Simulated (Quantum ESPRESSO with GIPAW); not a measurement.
**Solid-state NMR of BaF2 by GIPAW**

Aim: the magnetic shielding of every site in BaF2.

Method: DFT, PBEsol, plane-wave PAW (pslibrary 1.0.0 recipes), scalar-relativistic, GIPAW; a patched development version of the program, in Quantum ESPRESSO with GIPAW 8.0dev (patched build).

**1. Set-up**

It takes space group Pnma (No. 62, orthorhombic). Conventional cell: a = 6.714 Å, b = 4.053 Å, c = 7.979 Å, α = 90.00°, β = 90.00°, γ = 90.00°. Ba has 9 F at 2.61 to 3.09 Å nearest. F has 5 Ba at 2.68 to 3.09 Å nearest. F has 4 Ba at 2.61 to 2.64 Å nearest. Farther neighbours and most contacts between anions are not listed.

The cell is a computed entry of the Materials Project; it need not be the form that is stable at ambient conditions.

This structure had its atoms relaxed beforehand (DFT, PBEsol, plane-wave PAW (pslibrary 1.0.0 recipes), Quantum ESPRESSO with GIPAW), starting from the database entry, since shieldings follow bond lengths closely.

**2. Ground state**

First the ground state. The response equations take the occupied wavefunctions as exact, so conv_thr is set much tighter than for an energy. No empty states are asked for: the response is solved without them. The mesh has a spacing of 0.32 Å⁻¹ at most. The PAW files were made with ld1.x from the pslibrary 1.0.0 recipes, with GIPAW reconstruction switched on (the recipe of F slightly mended, as the packaged one fails to give a sound file).

scf.in reads:

```
&control
  calculation = 'scf'
  prefix = 'x'
  outdir = './tmp/'
  pseudo_dir = './'
/
&system
  ibrav = 0
  nat = 12
  ntyp = 2
  ecutwfc = 55
  ecutrho = 330
  nbnd = 48
/
&electrons
  conv_thr = 1.0d-10
  mixing_beta = 0.7
  electron_maxstep = 100
/
ATOMIC_SPECIES
  Ba 137.327 Ba.pbesol-spn-kjpaw_psl.1.0.0-gipaw.UPF
  F 18.998 F.pbesol-n-kjpaw_psl.1.0.0-gipaw.UPF
CELL_PARAMETERS angstrom
  6.71352662 0.00000000 0.00000000
  0.00000000 4.05260891 0.00000000
  0.00000000 0.00000000 7.97851119
ATOMIC_POSITIONS crystal
  Ba 0.74997123 0.75000000 0.38689907
  Ba 0.75002877 0.25000000 0.88689907
  Ba 0.25002877 0.25000000 0.61310093
  Ba 0.24997123 0.75000000 0.11310093
  F 0.52482004 0.25000000 0.16393713
  F 0.14049996 0.25000000 0.92800013
  F 0.85950004 0.75000000 0.07199987
  F 0.47517996 0.75000000 0.83606287
  F 0.35950004 0.75000000 0.42800013
  F 0.97517996 0.75000000 0.66393713
  F 0.64049996 0.25000000 0.57199987
  F 0.02482004 0.25000000 0.33606287
K_POINTS automatic
  3 5 3 0 0 0
```

Run with:

```bash
$ mpirun -np 4 pw.x -nk 4 -in scf.in > scf.out
```

Log:

```text
[...]
as large as its charge; the limit is 4.5
     Functions over the limit replaced by smooth ones with the moment of the charge, as mend_augmentation asks: 4
     This moves results (see INPUT_PW). Waves and levels in the save fit builds from 8.0dev_s219 on
     using ibrav=0 with symmetry is DISCOURAGED, use correct ibrav instead

     bravais-lattice index     =            0
     lattice parameter (alat)  =      12.6867  a.u.
     unit-cell volume          =    1464.8861 (a.u.)^3
     number of atoms/cell      =           12
     number of atomic types    =            2
     number of electrons       =        96.00
     number of Kohn-Sham states=           48
     kinetic-energy cutoff     =      55.0000  Ry
     charge density cutoff     =     330.0000  Ry
     scf convergence threshold =      1.0E-10
     mixing beta               =       0.7000
     number of iterations used =            8  plain     mixing
     Exchange-correlation= SLA-PW-PSX-PSC
                           (   1   4  10   8   0   0   0)
[...]
Ba               10.00   137.32700     Ba( 1.00)
     F                 7.00    18.99800     F ( 1.00)

      8 Sym. Ops., with inversion, found ( 6 have fractional translation)
[...]
number of k points=    12
[...]
Dense  grid:   148227 G-vectors     FFT dimensions: (  80,  48,  90)

     Smooth grid:    80637 G-vectors     FFT dimensions: (  60,  40,  72)

     Check: negative core charge=   -0.000002

     Initial potential from superposition of free atoms

     starting charge      95.9373, renormalised to      96.0000
     Starting wfcs are   52 randomized atomic wfcs

     Self-consistent Calculation

     iteration #  1     ecut=    55.00 Ry     beta= 0.70
     Davidson diagonalization with overlap
     ethr =  1.00E-02,  avg # of iterations =  2.0

     total energy              =   -2190.33003440 Ry
     estimated scf accuracy    <       1.58627615 Ry

     iteration #  2     ecut=    55.00 Ry     beta= 0.70
     Davidson diagonalization with overlap
     ethr =  1.65E-03,  avg # of iterations =  3.2

     total energy              =   -2190.74988959 Ry
     estimated scf accuracy    <       2.41218521 Ry

     iteration #  3     ecut=    55.00 Ry     beta= 0.70
     Davidson diagonalization with overlap
     ethr =  1.65E-03,  avg # of iterations =  2.1

     total energy              =   -2191.16285879 Ry
     estimated scf accuracy    <       0.02131417 Ry

[...]
total energy              =   -2191.18587137 Ry
[...]
iteration # 15     ecut=    55.00 Ry     beta= 0.70
     Davidson diagonalization with overlap
     ethr =  6.67E-13,  avg # of iterations =  3.0

     total energy              =   -2191.18587137 Ry
     estimated scf accuracy    <          1.6E-10 Ry

     iteration # 16     ecut=    55.00 Ry     beta= 0.70
     Davidson diagonalization with overlap
     ethr =  1.71E-13,  avg # of iterations =  2.0

     End of self-consistent calculation
     [one-electron energies left out]

!    total energy              =   -2191.18587137 Ry
     total all-electron energy =    -66655.207323 Ry
     estimated scf accuracy    <          4.1E-11 Ry

     The total energy is the sum of the following terms:
     one-electron contribution =    -181.02242525 Ry
     hartree contribution      =     154.56794765 Ry
     xc contribution           =    -156.89235706 Ry
     ewald contribution        =    -447.67646802 Ry
     one-center paw contrib.   =   -1560.16256868 Ry

     convergence has been achieved in  16 iterations
[...]
JOB DONE.
```

The job ended after 57 s (4 MPI ranks of Arm Neoverse V2, shared host; peak memory 1.3 GiB; 3.8 min of CPU time).

It converged in 16 cycles to an estimated accuracy of 4e-11 Ry, on 12 irreducible k-points.

**3. GIPAW: job nmr**

The job finds the current that a weak uniform field induces (applied as a long wave, q_gipaw) and the field that this current makes at each nucleus. On atoms with p or d valence electrons much of the paramagnetic part arises close to the nucleus, where the PAW partial waves rebuild the true states. pawproj makes the reconstruction use the PAW data sets' own projectors.

nmr.in reads:

```
&inputgipaw
  job = 'nmr'
  prefix = 'x'
  tmp_dir = './tmp/'
  restart_mode = 'from_scratch'
  verbosity = 'low'
  q_gipaw = 0.01
  spline_ps = .true.
  conv_threshold = 1.0d-11
  use_nmr_macroscopic_shape = .false.
  pawproj(1) = .true.
  pawproj(2) = .true.
/
```

Run with:

```bash
$ mpirun -np 4 gipaw.x -in nmr.in > nmr.out
```

Log:

```text
[banner, memory and clock lines left out]
[a note of our patched build left out]

     Parallelizing q-star over 1 images

     IMPORTANT: XC functional enforced from input :
     Exchange-correlation= PBESOL
                           (   1   4  10   8   0   0   0)
     Any further DFT definition will be discarded
     Please, verify this is what you really want

     In Ba.pbesol-spn-kjpaw_psl.1.0.0-gipaw.UPF the largest augmentation function (projectors 4 and 5, L = 2) is 20.3 times
     as large as its charge; the limit is 4.5
     Functions over the limit replaced by smooth ones with the moment of the charge, as in the saved run: 4

     Check: negative core charge=   -0.000002
[...]
projs nearly linearly dependent: l=0  n1,n2= 1, 2  s=  0.99040722
[...]
alpha_pv=     46.6780 eV

     spline_ps is .false., expect some extrapolation errors

     q-space interpolation up to    66.00 Rydberg

     GIPAW job: nmr
     NMR macroscopic correction: no
[...]
Computing the magnetic susceptibility     isolve=0    ethr=  0.1000E-10
     Starting from scratch
     k-point #    1 of    12      pool #  1    cpu time:       1.2
[...]
End of magnetic susceptibility calculation

     f-sum rule (1st term):
           -96.5322          0.0000          0.0000
             0.0000        -96.5302          0.0000
             0.0000          0.0000        -96.5359

     f-sum rule (2nd term):
            -1.7639          0.0000          0.0000
             0.0000         -1.7656          0.0000
             0.0000          0.0000         -1.7599

     f-sum rule (should be   -98.2784):
           -98.2961          0.0000          0.0000
             0.0000        -98.2958          0.0000
             0.0000          0.0000        -98.2958

[... susceptibilities left out ...]
     Contributions to the NMR chemical shifts: -------------------------------

     Macroscopic shape contribution in ppm:                    0.00
             0.0000          0.0000          0.0000
             0.0000          0.0000          0.0000
             0.0000          0.0000          0.0000

     Core contribution in ppm:

     Atom  1  Ba  pos: (  0.749971  0.452736  0.459800)  core sigma:        6128.20
     Atom  2  Ba  pos: (  0.750029  0.150912  1.054011)  core sigma:        6128.20
     Atom  3  Ba  pos: (  0.250029  0.150912  0.728623)  core sigma:        6128.20
     Atom  4  Ba  pos: (  0.249971  0.452736  0.134412)  core sigma:        6128.20
     Atom  5  F   pos: (  0.524820  0.150912  0.194827)  core sigma:         305.83
     Atom  6  F   pos: (  0.140500  0.150912  1.102857)  core sigma:         305.83
     Atom  7  F   pos: (  0.859500  0.452736  0.085566)  core sigma:         305.83
     Atom  8  F   pos: (  0.475180  0.452736  0.993597)  core sigma:         305.83
     Atom  9  F   pos: (  0.359500  0.452736  0.508645)  core sigma:         305.83
     Atom 10  F   pos: (  0.975180  0.452736  0.789038)  core sigma:         305.83
     Atom 11  F   pos: (  0.640500  0.150912  0.679778)  core sigma:         305.83
     Atom 12  F   pos: (  0.024820  0.150912  0.399385)  core sigma:         305.83

     Bare contribution in ppm:

     Atom  1  Ba  pos: (  0.749971  0.452736  0.459800)  bare sigma:         102.73
[...]
Atom  2  Ba  pos: (  0.750029  0.150912  1.054011)  bare sigma:         102.73
[...]
Atom  3  Ba  pos: (  0.250029  0.150912  0.728623)  bare sigma:         102.73
[...]
Atom  4  Ba  pos: (  0.249971  0.452736  0.134412)  bare sigma:         102.73
[...]
Atom  5  F   pos: (  0.524820  0.150912  0.194827)  bare sigma:          66.42
[...]
Atom  6  F   pos: (  0.140500  0.150912  1.102857)  bare sigma:          53.77
[...]
Atom  7  F   pos: (  0.859500  0.452736  0.085566)  bare sigma:          53.77
[...]
Atom  8  F   pos: (  0.475180  0.452736  0.993597)  bare sigma:          66.42
[...]
Atom  9  F   pos: (  0.359500  0.452736  0.508645)  bare sigma:          53.77
[...]
Atom 10  F   pos: (  0.975180  0.452736  0.789038)  bare sigma:          66.42
[...]
Atom 11  F   pos: (  0.640500  0.150912  0.679778)  bare sigma:          53.77
[...]
Atom 12  F   pos: (  0.024820  0.150912  0.399385)  bare sigma:          66.42
[...]
Diamagnetic contribution in ppm:

     Atom  1  Ba  pos: (  0.749971  0.452736  0.459800)  dia sigma:         -38.41
[...]
Atom  2  Ba  pos: (  0.750029  0.150912  1.054011)  dia sigma:         -38.41
[...]
Atom  3  Ba  pos: (  0.250029  0.150912  0.728623)  dia sigma:         -38.41
[...]
Atom  4  Ba  pos: (  0.249971  0.452736  0.134412)  dia sigma:         -38.41
[...]
Atom  5  F   pos: (  0.524820  0.150912  0.194827)  dia sigma:          42.83
[...]
Atom  6  F   pos: (  0.140500  0.150912  1.102857)  dia sigma:          43.03
[...]
Atom  7  F   pos: (  0.859500  0.452736  0.085566)  dia sigma:          43.03
[...]
Atom 11  F   pos: (  0.640500  0.150912  0.679778)  dia sigma:          43.03
[...]
Atom 12  F   pos: (  0.024820  0.150912  0.399385)  dia sigma:          42.83
[...]
Paramagnetic contribution in ppm:

     Atom  1  Ba  pos: (  0.749971  0.452736  0.459800)  para sigma:       -3411.86
[...]
Atom  2  Ba  pos: (  0.750029  0.150912  1.054011)  para sigma:       -3411.86
[...]
Atom  3  Ba  pos: (  0.250029  0.150912  0.728623)  para sigma:       -3411.86
[...]
Atom  4  Ba  pos: (  0.249971  0.452736  0.134412)  para sigma:       -3411.86
[...]
Atom  5  F   pos: (  0.524820  0.150912  0.194827)  para sigma:          76.52
[...]
Atom  6  F   pos: (  0.140500  0.150912  1.102857)  para sigma:          11.50
[...]
Atom  7  F   pos: (  0.859500  0.452736  0.085566)  para sigma:          11.50
[...]
Atom  8  F   pos: (  0.475180  0.452736  0.993597)  para sigma:          76.52
[...]
Atom  9  F   pos: (  0.359500  0.452736  0.508645)  para sigma:          11.50
[...]
Atom 10  F   pos: (  0.975180  0.452736  0.789038)  para sigma:          76.52
[...]
Atom 11  F   pos: (  0.640500  0.150912  0.679778)  para sigma:          11.50
[...]
Atom 12  F   pos: (  0.024820  0.150912  0.399385)  para sigma:          76.52
[...]
Paramagnetic US occ-occ contribution in ppm:

     Atom  1  Ba  pos: (  0.749971  0.452736  0.459800)  para_oo sigma:         -12.92
[...]
Atom  2  Ba  pos: (  0.750029  0.150912  1.054011)  para_oo sigma:         -12.92
[...]
Atom  3  Ba  pos: (  0.250029  0.150912  0.728623)  para_oo sigma:         -12.92
[...]
Atom  4  Ba  pos: (  0.249971  0.452736  0.134412)  para_oo sigma:         -12.92
[...]
Atom  5  F   pos: (  0.524820  0.150912  0.194827)  para_oo sigma:           1.25
[...]
Atom  6  F   pos: (  0.140500  0.150912  1.102857)  para_oo sigma:           1.65
[...]
Atom  7  F   pos: (  0.859500  0.452736  0.085566)  para_oo sigma:           1.65
[...]
Atom  8  F   pos: (  0.475180  0.452736  0.993597)  para_oo sigma:           1.25
[...]
Atom  9  F   pos: (  0.359500  0.452736  0.508645)  para_oo sigma:           1.65
[...]
Atom 10  F   pos: (  0.975180  0.452736  0.789038)  para_oo sigma:           1.25
[...]
Atom 11  F   pos: (  0.640500  0.150912  0.679778)  para_oo sigma:           1.65
[...]
Atom 12  F   pos: (  0.024820  0.150912  0.399385)  para_oo sigma:           1.25
[...]
Paramagnetic US L_R Q_R contribution in ppm:

     Atom  1  Ba  pos: (  0.749971  0.452736  0.459800)  para_lq sigma:        2399.78
[...]
Atom  2  Ba  pos: (  0.750029  0.150912  1.054011)  para_lq sigma:        2399.78
[...]
Atom  3  Ba  pos: (  0.250029  0.150912  0.728623)  para_lq sigma:        2399.78
[...]
Atom  4  Ba  pos: (  0.249971  0.452736  0.134412)  para_lq sigma:        2399.78
[...]
Atom  5  F   pos: (  0.524820  0.150912  0.194827)  para_lq sigma:        -317.18
[...]
Atom  6  F   pos: (  0.140500  0.150912  1.102857)  para_lq sigma:        -309.19
[...]
Atom  7  F   pos: (  0.859500  0.452736  0.085566)  para_lq sigma:        -309.19
[...]
Atom  8  F   pos: (  0.475180  0.452736  0.993597)  para_lq sigma:        -317.18
[...]
Atom  9  F   pos: (  0.359500  0.452736  0.508645)  para_lq sigma:        -309.19
[...]
Atom 10  F   pos: (  0.975180  0.452736  0.789038)  para_lq sigma:        -317.18
[...]
Atom 11  F   pos: (  0.640500  0.150912  0.679778)  para_lq sigma:        -309.19
[...]
Atom 12  F   pos: (  0.024820  0.150912  0.399385)  para_lq sigma:        -317.18
[...]
Total NMR chemical shifts in ppm: ---------------------------------------
     (adopting the Simpson convention for anisotropy and asymmetry)-----------

     Atom  1  Ba  pos: (  0.749971  0.452736  0.459800)  Total sigma:        5167.53
          5152.3097          0.0000        -61.8342
             0.0000       5132.2655          0.0000
           -66.7763         -0.0000       5218.0263

     Ba      1    anisotropy:    134.77    eta:    0.2149
[...]
Atom  2  Ba  pos: (  0.750029  0.150912  1.054011)  Total sigma:        5167.53
[... its tensor is left out ...]
     Atom  3  Ba  pos: (  0.250029  0.150912  0.728623)  Total sigma:        5167.53
[... its tensor is left out ...]
     Atom  4  Ba  pos: (  0.249971  0.452736  0.134412)  Total sigma:        5167.53
[... its tensor is left out ...]
     Atom  5  F   pos: (  0.524820  0.150912  0.194827)  Total sigma:         175.67
           201.5217          0.0000        -13.4156
             0.0000        189.5963          0.0000
           -15.0117         -0.0000        135.8925

     F       5    anisotropy:    -64.09    eta:    0.3481
[...]
Atom  6  F   pos: (  0.140500  0.150912  1.102857)  Total sigma:         106.58
            73.6129         -0.0000         19.9804
             0.0000         93.3812         -0.0000
            20.2819         -0.0000        152.7506

     F       6    anisotropy:     76.49    eta:    0.4823
[...]
Atom  7  F   pos: (  0.859500  0.452736  0.085566)  Total sigma:         106.58
[... its tensor is left out ...]
     Atom  8  F   pos: (  0.475180  0.452736  0.993597)  Total sigma:         175.67
[... its tensor is left out ...]
     Atom  9  F   pos: (  0.359500  0.452736  0.508645)  Total sigma:         106.58
[... its tensor is left out ...]
     Atom 10  F   pos: (  0.975180  0.452736  0.789038)  Total sigma:         175.67
[... its tensor is left out ...]
     Atom 11  F   pos: (  0.640500  0.150912  0.679778)  Total sigma:         106.58
[... its tensor is left out ...]
     Atom 12  F   pos: (  0.024820  0.150912  0.399385)  Total sigma:         175.67
[... its tensor is left out ...]
```

Elapsed: 10 min, on 4 MPI ranks; peak memory 0.71 GiB.

The f-sum rule is met to 0.018 of 98.3 (0.02 %). Converged shieldings require that this miss be small, but a small miss does not prove them. This build smooths some augmentation functions of the files as it reads them, which, it says, moves results; by how much was not measured here.

From the symmetric part of each tensor, with principal values σ11 ≤ σ22 ≤ σ33: σ_iso is their mean, the span is σ33 − σ11 and the skew 3(σ_iso − σ22)/span. (gipaw.x prints an anisotropy in another convention.)

| site | atom no. | atoms in cell | σ_iso (ppm) | span (ppm) | skew |
| --- | --- | --- | --- | --- | --- |
| Ba | 1 | 4 | 5168 | 144 | 0.73 |
| F(1) | 5 | 4 | 175.7 | 71.5 | -0.58 |
| F(2) | 6 | 4 | 106.6 | 88.8 | 0.45 |

The macroscopic shape term is switched off. For a spherical sample the valence susceptibility of this run would add about 10 ppm to every site, a rough estimate, since the susceptibility converges slowly and lacks part of the PAW terms. Differences within the crystal don't depend on it, but shieldings of different compounds can't be compared to better than a few ppm without it.

In this run the largest span among the lighter atoms is that of F(2) (site symmetry m), with principal values 68.8, 93.4 and 157.6 ppm.

How the isotropic values are made up (ppm). The core part is that of the free atom's core; bare is the current of the smooth valence states; the last two are what the PAW spheres add to the diamagnetic and the paramagnetic current:

| site | core | bare | reconstruction, dia | reconstruction, para |
| --- | --- | --- | --- | --- |
| Ba | 6128.2 | 102.7 | -38.4 | -1025.0 |
| F(1) | 305.8 | 66.4 | 42.8 | -239.4 |
| F(2) | 305.8 | 53.8 | 43.0 | -296.0 |

137Ba also has a quadrupolar coupling here. It is not given: on PAW files the efg job of this gipaw.x leaves out the augmentation charge of neighbouring atoms and can miss by tens of per cent.

**4. NMR parameters by site**

A shielding is counted from the bare nucleus and a shift from a reference compound, with the opposite sign. A fitted line does better than one reference, as its slope takes up part of the functional's error.

Shifts follow from reference lines fitted to measured solids with this functional and these files. 19F: δ = (81.4 − σ) / 1.311, zero at CFCl3, fitted to 13 measured values, from BaLiF3, CdF2, InF3, K3YF6, KF, LiF, MgF2, NaF and YF3 and others, with a scatter of 4.9 ppm r.m.s. (this compound left out) (CaF2 and ScF3 fall off this line, as semilocal functionals put their cations' empty d or f shells too low, and are left out), on σ without the shape term. Kinds of site that fitted badly were split off after the misses were seen, so the scatter is that of the points kept.

Covalently bonded atoms count as neighbours within 1.18 times the sum of their radii. Otherwise a cation's neighbours lie within 1.2 times its shortest bond (1.3 for large cations, each anion's radius taken off where they differ), and an anion's are the cations that count it.

| site | atom no. | atoms in cell | surroundings | bonds (Å) | δ_iso (ppm) |
| --- | --- | --- | --- | --- | --- |
| Ba | 1 | 4 | BaF9 | 2.61 to 3.09 | - |
| F(1) | 5 | 4 | bound to Ba5 | 2.68 to 3.09 | -71.9 |
| F(2) | 6 | 4 | bound to Ba4 | 2.61 to 2.64 | -19.2 |

By surroundings the F shifts are 5-coordinate: -71.9; 4-coordinate: -19.2 ppm.

Simulated spectrum: 19F MAS at 30 kHz, 9.4 T (376.7 MHz), lines broadened by 2 ppm; rigid lattice, with dipolar and J couplings left out. Lines over 1.5 % of the strongest (ppm: area): 60.4: 0.02, -19.2: 0.99, -71.9: 1.00, -98.8: 0.02. Spinning sidebands lie 79.6 ppm apart.

At this broadening the 2 isotropic lines are resolved; in a real sample the residual dipolar coupling among these abundant spins may hide that.

**5. Results**

| Item | Value |
| --- | --- |
| 19F shift | -19.2, -71.9 ppm |
| 137Ba shielding without shape term | 5168 ppm |

What this shows: 19F has 2 sites, in the ratio 1:1: F(2) (bound to Ba4) at a shift of -19.2 and F(1) (bound to Ba5) at a shift of -71.9 ppm. No sound run at another cutoff or mesh is at hand, so convergence rests on the f-sum rule and on experience with these files. Spin-orbit coupling is missing, which matters for Ba. The scalar-relativistic files are used with non-relativistic response operators, which weighs most on the heavy atoms' own shieldings. This build of gipaw.x prints that it is not audited and that its numbers are no references by themselves. It also reports spline_ps as false although the input sets it; why was not traced.

[Banner, clock, file and message-heading lines were taken out of the pw.x and gipaw.x logs.]

[Logs are printed without paths, hosts, clocks, repeated set-up lines and the standing remarks that a program may print on its own settings, such as how far it seeks lower states.]

[Hosts, paths, dates, database ids (printed as entryN), source tags and the programs' standing remarks are cut or masked in the printed files.]

[Where no reference line passes its bar on scatter, no shift is given, so a measured shift of this compound may stand uncompared.]
